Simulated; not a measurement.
# ZrO2 (P2_1/c): the host for defect calculations

Aim: the runs on the perfect crystal ZrO2 (P2_1/c) that a defect calculation needs first.

Program: an electronic-structure code. Level of theory: plane-wave PAW DFT, PBEsol; relaxation of the host's cell and atoms; PAW set soft_1, in the first sound run; inputs show where later runs differ. Results are calculated unless marked as measured.

### Step 1. The structure

Symmetry: P2_1/c, No. 14, monoclinic system. Conventional cell: a = 5.154 Å, b = 5.228 Å, c = 5.330 Å, α = 90.00°, β = 99.44°, γ = 90.00°. Zr has 7 O at 2.06 to 2.26 Å nearest. O has 3 Zr at 2.06 to 2.16 Å nearest. O has 4 Zr at 2.16 to 2.26 Å nearest. Farther neighbours and most contacts between anions are not listed.

### Step 2. Host cell relaxation

Cell and atoms are relaxed together, until forces and stress fall under their thresholds.

Contents of cell/input.yaml:

```yaml
crystal:
  lattice:
    - [5.1539878, 0.0, 0.0]
    - [0.0, 5.2281087, 0.0]
    - [-0.873866, 0.0, 5.2575678]
  atoms:
    - { symbol: Zr, position: [0.72369083, 0.95785343, 0.79040241] }
    - { symbol: Zr, position: [0.72369083, 0.54214657, 0.29040241] }
    - { symbol: Zr, position: [0.27630917, 0.45785343, 0.70959759] }
    - { symbol: Zr, position: [0.27630917, 0.04214657, 0.20959759] }
    - { symbol: O, position: [0.0692086, 0.16628806, 0.84382813] }
    - { symbol: O, position: [0.0692086, 0.33371194, 0.34382813] }
    - { symbol: O, position: [0.55069697, 0.25742044, 0.02139567] }
    - { symbol: O, position: [0.44930303, 0.75742044, 0.47860433] }
    - { symbol: O, position: [0.55069697, 0.24257956, 0.52139567] }
    - { symbol: O, position: [0.44930303, 0.74257956, 0.97860433] }
    - { symbol: O, position: [0.9307914, 0.66628806, 0.65617187] }
    - { symbol: O, position: [0.9307914, 0.83371194, 0.15617187] }
basis:
  ecutwfc: 420
  xc_grid: 2
hamiltonian:
  xc: pbesol
  pseudopotentials: { kind: paw, paw: { folder: soft_1 }, xc_functional: pbe }
kpoints:
  mp_grid: { grid: [6, 6, 5] }
scf:
  occupations: { method: fixed }
  max_iter: 100
relax:
  f_tol: 0.005
  max_steps: 60
  cell: {}
output:
  forces: true
  stress: true
checkpoint:
  write: "../cell.run"
  compress: false
  write_wavefunctions: false
  write_every: 100000
```

Started as:

```sh
$ dft run input.yaml --threads 32 --pin off --max-ram 84787MiB --backend cuda --events-out ev --progress --plain --runs-dir out --max-vram 78GiB
```

Numbers of over 12 decimals in the logs are rounded to 6 here.

Output:

```text
[... repeated set-up lines and file paths are left out, and long positions are rounded to six places ...]
Engine: dft, aarch64-unknown-linux-gnu
Pseudopotentials: kind: paw
Pseudopotential: Zr, paw, valence charge 12, recommended cutoff 420 eV (normal), soft_1/Zr.paw
Pseudopotential: O, paw, valence charge 6, recommended cutoff 420 eV (normal), soft_1/O.paw
Functional definition: PBEsol
  exchange = pbesol_x
  correlation = pbesol_c
[...]
Crystal: 12 atoms, lattice volume = 141.668 Å³
Basis set: ecut = 420 eV, 2769 PW (Γ), exchange–correlation on 72×72×72 points (8 copies of the dense FFT grid, shifted against one another)
Bands: 60, of which v1, the nominal top of the filled ones, is band 48 counted from 1 (47 counted from 0)
Symmetry: 4 space group operations
Space group: P21/c (ITA 14), of the structure as read, at distance tolerance 5.2e-5 Å
k-points: 64 of 180
Non-local potential: Zr, projectors of the file, l = 0: 3, l = 1: 2, l = 2: 2, l = 3: 1
Non-local potential: O, projectors of the file, l = 0: 2, l = 1: 2, l = 2: 1
PAW form: soft (Blöchl's): semilocal exchange-correlation on the pseudo side does not see the compensation charge
PAW frozen core: Zr, regenerated for the run's functional, and the local potential with it (the file was generated under x = pbe(κ = 0.804, μ = 0.219515), c = pbe(β = 0.066725))
PAW frozen core: O, regenerated for the run's functional, and the local potential with it (the file was generated under x = pbe(κ = 0.804, μ = 0.219515), c = pbe(β = 0.066725))
PAW one-centre angular grid: Zr, 590 points (default); XC on 64 Gauss nodes
PAW one-centre angular grid: O, 110 points (default); XC on 64 Gauss nodes
Initial density: superposition of atomic densities (chi_scale 0.1, normalization cell, long waves kept (reshape's long-wave potential 0.02 eV rms))
Initial wavefunctions: pseudopotential atomic-orbital guess
[...]
Functional: x = pbesol(κ = 0.804, μ = 0.123457), c = pbesol(β = 0.046)
SCF iter   1: F=—  HF=-21023.572577 eV  |Δ(HF+E_count)|=         —  Δρ=5.12e-2  dr2=3.32e0  Hψ=12854
preconditioner: auto → Resta (q_TF=auto, 2.557 Å⁻¹)  ε∞=4.1  [insulator: Δε(μ)=3.447 eV  Ē_g=16.698 eV  n_scr=34 (ndim 8)  ℏωp=29.3 eV  f_vac=0.000  ε∞_Penn≈4.1]
SCF iter   2: F=—  HF=-21023.315486 eV  |Δ(HF+E_count)|=   2.57e-1  Δρ=3.02e-2  dr2=1.10e0  Hψ=4496
SCF iter   3: F=—  HF=-21023.238247 eV  |Δ(HF+E_count)|=   7.72e-2  Δρ=1.38e-2  dr2=2.76e-1  Hψ=5095
automatic band count: iteration 3 solves 56 bands in place of 60: the levels show a gap, and the empty bands left out lie too high to hold charge; the band table lists the bands solved (type scf.n_extra_bands for more)
[...]
SCF 1 converged in 9 iterations: F = -21023.195216 eV  dr2 = 3.51e-8
  greatest PAW one-centre occupation: 0.996 electrons in one spin orbital (limit 2), on the Zr atom at site 2 (counted from 0), in its partial waves of l = 0
relax step   1: F+E_penalty+E_count = -21023.19521624 eV  Δ(F+E_penalty+E_count) = +0.000e0 eV  max|allowed force component| = 6.885e-2 eV/Å  Δτ_max = 0.0000 Å  P = -3.245 GPa  Ω = 141.668 Å³  (9 SCF iters, dr2 threshold 1.00e-7 eV, accepted)
[... the SCF cycles and remarks between the steps are left out from here to the last step ...]
relax step   2: F+E_penalty+E_count = -21023.22150219 eV  Δ(F+E_penalty+E_count) = -2.629e-2 eV  max|allowed force component| = 4.329e-2 eV/Å  Δτ_max = 0.0075 Å  P = +0.820 GPa  Ω = 139.136 Å³  energy of the carried Pulay correction = +6.635e-3 eV  (6 SCF iters, dr2 threshold 1.20e-6 eV, accepted)
relax step   8: F+E_penalty+E_count = -21023.21772392 eV  Δ(F+E_penalty+E_count) = -1.603e-4 eV  max|allowed force component| = 9.122e-4 eV/Å  Δτ_max = 0.0022 Å  P = -0.003 GPa  Ω = 139.538 Å³  energy of the carried Pulay correction = +1.378e-4 eV  (5 SCF iters, dr2 threshold 2.41e-8 eV, accepted)
[...]
iter 1 solved again at ethr=1.64e-8 eV; its pass at ethr=3.10e-3 eV (dr2=1.57e-5 eV) is discarded
SCF iter   1: F=—  HF=-21023.217613 eV  |Δ(HF+E_count)|=         —  Δρ=3.72e-6  dr2=5.83e-9  Hψ=24512
[...]
SCF iter   2: F=—  HF=-21023.217598 eV  |Δ(HF+E_count)|=   1.48e-5  Δρ=1.86e-6  dr2=1.31e-9  Hψ=7814
SCF iter   3: F=—  HF=-21023.217598 eV  |Δ(HF+E_count)|=  8.66e-10  Δρ=9.58e-7  dr2=4.03e-10  Hψ=4615
SCF iter   4: F=-21023.217598 eV  HF=-21023.217598 eV  |Δ(HF+E_count)|=  4.47e-10  Δρ=2.96e-7  dr2=9.32e-11  Hψ=20396
SCF 9 converged in 4 iterations: F = -21023.217598 eV  dr2 = 9.32e-11
relax step   9: F+E_penalty+E_count = -21023.21759774 eV  Δ(F+E_penalty+E_count) = +1.262e-4 eV  max|allowed force component| = 9.071e-4 eV/Å  Δτ_max = 0.0000 Å  P = -0.004 GPa  Ω = 139.538 Å³  stress off target by 9.27e-3 GPa  SCF on the basis re-selected at this cell (its energy is not comparable with the rows above)  (4 SCF iters)
basis re-selected at this cell: Δ(F+E_penalty+E_count) = +1.262e-4 eV, ΔP = -0.001 GPa vs the last step (what re-selecting the basis moved, of the pressure what is left beyond the Pulay correction that the steps carried, after the strain that the cell walked [...]
SCF converged after 4 iterations
Free energy (F): -21023.217598 eV
Harris-Foulkes:  -21023.217598 eV  (|F-HF|=2.55e-11)
Internal energy: -21023.217598 eV  (E = F + TS)
E sigma→0 (E₀):  -21023.217598 eV
Fermi energy:    10.443520 eV
--- Per-component energies (eV) ---
  E_band       = -364.934221
  E_kinetic    = 2618.861253
  E_local      = -4937.108270  (includes V_loc(G=0)·N_el)
  E_nonlocal   = 714.969085
  E_hartree    = 1713.916935
  E_xc         = -1187.478902
  E_vxc        = -1464.820974  (∫ρ·V_xc dr)
  E_paw        = -12892.315557  (= ΣΔE_a)
  E_vpaw       = -724.675332  (= ΣTr[D̂ρ^β])
  E_aug_tail   = 0.006124  (compensation charges beyond the density's cutoff)
  E_ewald      = -7055.013453
  E_core_change = 0.945187  (= ΣΔE_core)
  E_smearing   = -0.000000  (= −TS)
  E_closure    = -0.000000  (closes the sum)
  Σ components = -21023.217598   (vs F -21023.217598, Δ=0.00e0)
--- Forces (eV/Å), atoms counted from 1 ---
  atom   1  Zr    -0.00000920     0.00000145     0.00003324
  atom   2  Zr    -0.00000920    -0.00000145     0.00003324
  atom   3  Zr     0.00000920     0.00000145    -0.00003324
  atom   4  Zr     0.00000920    -0.00000145    -0.00003324
  atom   5  O      0.00090714     0.00055178    -0.00005568
  atom   6  O      0.00090714    -0.00055178    -0.00005568
  [... 6 more lines of this table ...]
  max |Σ_I F_I| component: 1.08e-19 eV/Å
--- Stress (GPa, compression-positive) ---
       -0.004548       0.000000       0.001149
        0.000000       0.002452       0.000000
        0.001149       0.000000      -0.008989
  P = ⅓ Tr σ = -0.0037 GPa (-0.037 kbar)
--- Band table (eV; the first three rows and the last of 64) ---
  k-point 0: bands = ["-36.8815", "-36.8138", "-36.8059", "-36.8037", "-15.6209", "-15.5577", "-15.5555", "-15.1895", "-15.0957", [... rest cut ...]
  k-point 1: bands = ["-36.8747", "-36.8187", "-36.8060", "-36.8055", "-15.5845", "-15.5185", "-15.4929", "-15.2361", "-15.1607", [... rest cut ...]
--- Relaxed structure (7 steps of the walk, 7 accepted, 2 SCFs on fresh bases) ---
  F+E_penalty+E_count = -21023.21759774 eV   max|allowed force component| = 9.071e-4 eV/Å   (the final SCF, on the basis selected at the relaxed cell)
  cell:  # Å, volume = 139.5383 Å³
    - [5.127908, 7.896461396187345e-19, -0.0071125]
    - [8.010022554694678e-19, 5.211228, 5.831122196204252e-18]
    - [-0.876700, 5.730093496267719e-18, 5.222932]
  atoms:
    - { symbol: Zr, position: [0.722848, 0.956728, 0.790526] }
    - { symbol: Zr, position: [0.722848, 0.543272, 0.290526] }
    - { symbol: Zr, position: [0.277152, 0.456728, 0.709474] }
    - { symbol: Zr, position: [0.277152, 0.043272, 0.209474] }
    - { symbol: O, position: [0.069978, 0.163525, 0.841347] }
    - { symbol: O, position: [0.069978, 0.336475, 0.341347] }
  [... 6 more lines of this table ...]
```

Wall time 7.1 s (1 × NVIDIA GB200 with 32 threads of Arm Neoverse V2, shared host); peak memory 0.95 GiB.

Relaxation path:

```csv
step,energy less that of the first step (eV),largest force component (eV/Å),pressure (GPa),volume (Å³)
1,0.0000,0.0688,-3.25,141.67
2,-0.0263,0.0433,0.82,139.14
3,-0.0268,0.0229,0.04,139.65
4,-0.0269,0.0143,-0.04,139.69
5,-0.0272,0.0073,-0.01,139.64
6,-0.0274,0.0029,0.01,139.59
7,-0.0223,0.0029,-0.06,139.59
8,-0.0225,0.0009,0.00,139.54
9*,-0.0224,0.0009,0.00,139.54
```

Relaxation steps marked * repeat the geometry before them on a plane-wave basis chosen anew for their cell, so energy and pressure can jump there. The log counts 2 steps on a newly chosen plane-wave basis, not all of them marked here; energy and pressure can jump at such steps.

The run keeps the 4 symmetry operations that it works with, so distortions that break them were not tested.

| cell as run | before | after | change |
| --- | --- | --- | --- |
| a (Å) | 5.154 | 5.128 | -0.5 % |
| b (Å) | 5.228 | 5.211 | -0.3 % |
| c (Å) | 5.330 | 5.296 | -0.6 % |
| β (°) | 99.44 | 99.61 | +0.2 % |
| volume (Å³/atom) | 11.81 | 11.63 | -1.5 % |

The atoms that moved most (Å, as changes of fractional coordinates times the final cell):

```
atom      dx      dy      dz  length
 O12  -0.006   0.014   0.013   0.020
  O6   0.006   0.014  -0.013   0.020
 O11  -0.006  -0.014   0.013   0.020
  O5   0.006  -0.014  -0.013   0.020
 Zr2  -0.004   0.006   0.001   0.007
 Zr1  -0.004  -0.006   0.001   0.007
 Zr4   0.004   0.006  -0.001   0.007
 Zr3   0.004  -0.006  -0.001   0.007
```

This step gave:

```
pressure : -0.003695 GPa
```

The relaxation ends with a largest force component of 9.1e-4 eV/Å and a pressure of 0.00 GPa.

### Step 3. Dielectric tensors of the host

The response to a uniform electric field gives the electronic dielectric tensor.

This step: plane-wave PAW DFPT, PBEsol; dielectric tensors, Born charges and zone-centre modes of the host; PAW set soft_1.

Contents of eps/input.yaml:

```yaml
crystal:
  lattice:
    - [5.1279083163, 0.0, -0.0071125001]
    - [0.0, 5.2112279209, 0.0]
    - [-0.8766996267, 0.0, 5.2229316043]
  atoms:
    - { symbol: Zr, position: [0.7228482262, 0.956728372, 0.7905263313] }
    - { symbol: Zr, position: [0.7228482262, 0.543271628, 0.2905263313] }
    - { symbol: Zr, position: [0.2771517738, 0.456728372, 0.7094736687] }
    - { symbol: Zr, position: [0.2771517738, 0.043271628, 0.2094736687] }
    - { symbol: O, position: [0.0699781314, 0.1635245298, 0.8413470271] }
    - { symbol: O, position: [0.0699781314, 0.3364754702, 0.3413470271] }
    - { symbol: O, position: [0.5513387855, 0.2577180443, 0.0204873365] }
    - { symbol: O, position: [0.4486612145, 0.7577180443, 0.4795126635] }
    - { symbol: O, position: [0.5513387855, 0.2422819557, 0.5204873365] }
    - { symbol: O, position: [0.4486612145, 0.7422819557, 0.9795126635] }
    - { symbol: O, position: [0.9300218686, 0.6635245298, 0.6586529729] }
    - { symbol: O, position: [0.9300218686, 0.8364754702, 0.1586529729] }
basis:
  ecutwfc: 420
hamiltonian:
  xc: pbesol
  pseudopotentials: { kind: paw, paw: { folder: soft_1 }, xc_functional: pbe }
kpoints:
  mp_grid: { grid: [5, 5, 5] }
scf:
  occupations: { method: fixed }
  max_iter: 100
phonons:
  method: dfpt
  dielectric: true
  rigid_motions: translations
```

Output:

```text
[...]
Crystal: 12 atoms, lattice volume = 139.538 Å³
Basis set: ecut = 420 eV, 2735 PW (Γ), exchange–correlation on 72×72×72 points (8 copies of the dense FFT grid, shifted against one another)
Bands: 60, of which v1, the nominal top of the filled ones, is band 48 counted from 1 (47 counted from 0)
Symmetry: 4 space group operations
k-points: 63 of 125 (irreducible under 1 space group operation, time reversal used)
[...]
SCF iter   1: F=—  HF=-21023.643651 eV  |Δ(HF+E_count)|=         —  Δρ=5.20e-2  dr2=3.43e0  Hψ=12273
[...]
SCF iter   2: F=—  HF=-21023.354011 eV  |Δ(HF+E_count)|=   2.90e-1  Δρ=3.06e-2  dr2=1.13e0  Hψ=4608
[...]
SCF iter  11: F=-21023.217618 eV  HF=-21023.217618 eV  |Δ(HF+E_count)|=  6.84e-10  Δρ=1.97e-7  dr2=5.66e-11  Hψ=23947
SCF 1 converged in 11 iterations: F = -21023.217618 eV  dr2 = 5.66e-11
[...]
the response reads at least the filled bands of the reference SCF and the lowest empty band at each k-point, and that SCF's band table does not vouch for those bands. The notice of the band table in this run's record says why
[...]
NSCF: frozen V_eff on 1 k-points
[...]
NSCF: frozen V_eff on 39 k-points, pencils in batches of 32, up to order 240
[...]
DFPT response loops at q = (0, 0, 0) (fractional): preconditioner auto → Resta (q_TF=auto, 2.563 Å⁻¹)  ε∞=4.1 (no band partly filled); β = 1.00, the filter's whole step (`scf.mixing.beta` (0.50) is not read by the response loops at its default; [...]
[...]
DFPT response loops at Γ: preconditioner auto → Resta (q_TF=auto, 2.563 Å⁻¹)  ε∞=4.1 (no band partly filled); β = 1.00, the filter's whole step (`scf.mixing.beta` (0.50) is not read by the response loops at its default; [...]
── the response to a field inside a basis, on 6×6×6 k-points: an SCF that follows is theirs, and a resumed run solves both again ──
[...]
SCF 1 converged in 5 iterations: F = -21023.002618 eV  dr2 = 3.06e-8
[...]
SCF converged after 11 iterations
[...]
296.27      1             2.9694
        307.36      1             0.0000
        308.48      1            71.9658
        312.73      1             0.0000
        324.38      1             0.0000
        337.52      1             0.0000
        340.78      1            30.3565
        348.62      1            55.1999
        375.43      1             0.0000
        377.34      1             0.0000
        390.24      1            52.0718
        404.15      1            30.2893
        458.99      1             0.0000
        467.56      1            18.4956
        475.21      1            30.8649
        479.77      1             0.0000
        525.21      1             0.0000
        536.05      1             0.0000
        560.89      1            14.4302
        591.76      1             0.0000
        617.77      1             0.0000
        625.98      1             0.1253
        703.25      1            18.1510
        736.10      1             0.0000
  optical modes at Γ + LO–TO along q̂ = [1.0000, 0.0000, 0.0000]:
      ω (cm⁻¹)  modes    IR ((D/Å)²/amu)
        106.77      1             0.0000
        167.86      1             0.0000
        174.00      1             0.0000
        175.19      1             0.0654
        183.06      1             0.0000
        219.49      1             0.0000
        233.70      1             6.0832
        238.28      1             0.0081
        249.10      1            19.3788
        296.80      1             0.4778
        307.36      1             0.0000
        312.73      1             0.0000
        324.38      1             0.0000
        337.52      1             0.0000
        340.78      1            30.3565
        348.40      1            50.7268
[...]
optical modes at Γ + LO–TO along q̂ = [0.0000, 1.0000, 0.0000]:
      ω (cm⁻¹)  modes    IR ((D/Å)²/amu)
[...]
optical modes at Γ + LO–TO along q̂ = [0.0000, 0.0000, 1.0000]:
      ω (cm⁻¹)  modes    IR ((D/Å)²/amu)
[...]
467.56      1            18.4956
        471.48      1            29.4439
        479.77      1             0.0000
        525.21      1             0.0000
        536.05      1             0.0000
        560.89      1            14.4302
        591.76      1             0.0000
        617.77      1             0.0000
        625.98      1             0.1253
        654.51      1            90.1969
        706.80      1            24.6418
        736.10      1             0.0000
```

Wall time 17 s (1 × NVIDIA GB200 with 32 threads); peak memory 3.2 GiB; 2.3 min of CPU time.

Electronic dielectric tensor:

```
5.40 0.00 0.17
0.00 5.46 0.00
0.17 0.00 5.07
```

Static dielectric tensor:

```
23.33  0.00  1.23
 0.00 21.49  0.00
 1.23  0.00 17.10
```

The principal values of the electronic dielectric tensor are 5.00, 5.46 and 5.47. The principal values of the static dielectric tensor are 16.87, 21.49 and 23.57.

(Continued in part 2 of 2.)

[Logs are printed without paths, hosts, clocks, repeated set-up lines and the standing remarks that a program may print on its own settings, such as how far it seeks lower states.]

[Hosts, paths, dates, database ids (printed as entryN), source tags and the programs' standing remarks are cut or masked in the printed files.]

[Runs of the host that timed out are not shown.]

[For some hosts the program warned that the k-mesh of the response run may be too coarse for force constants and the static dielectric constant; such warnings are not always shown.]
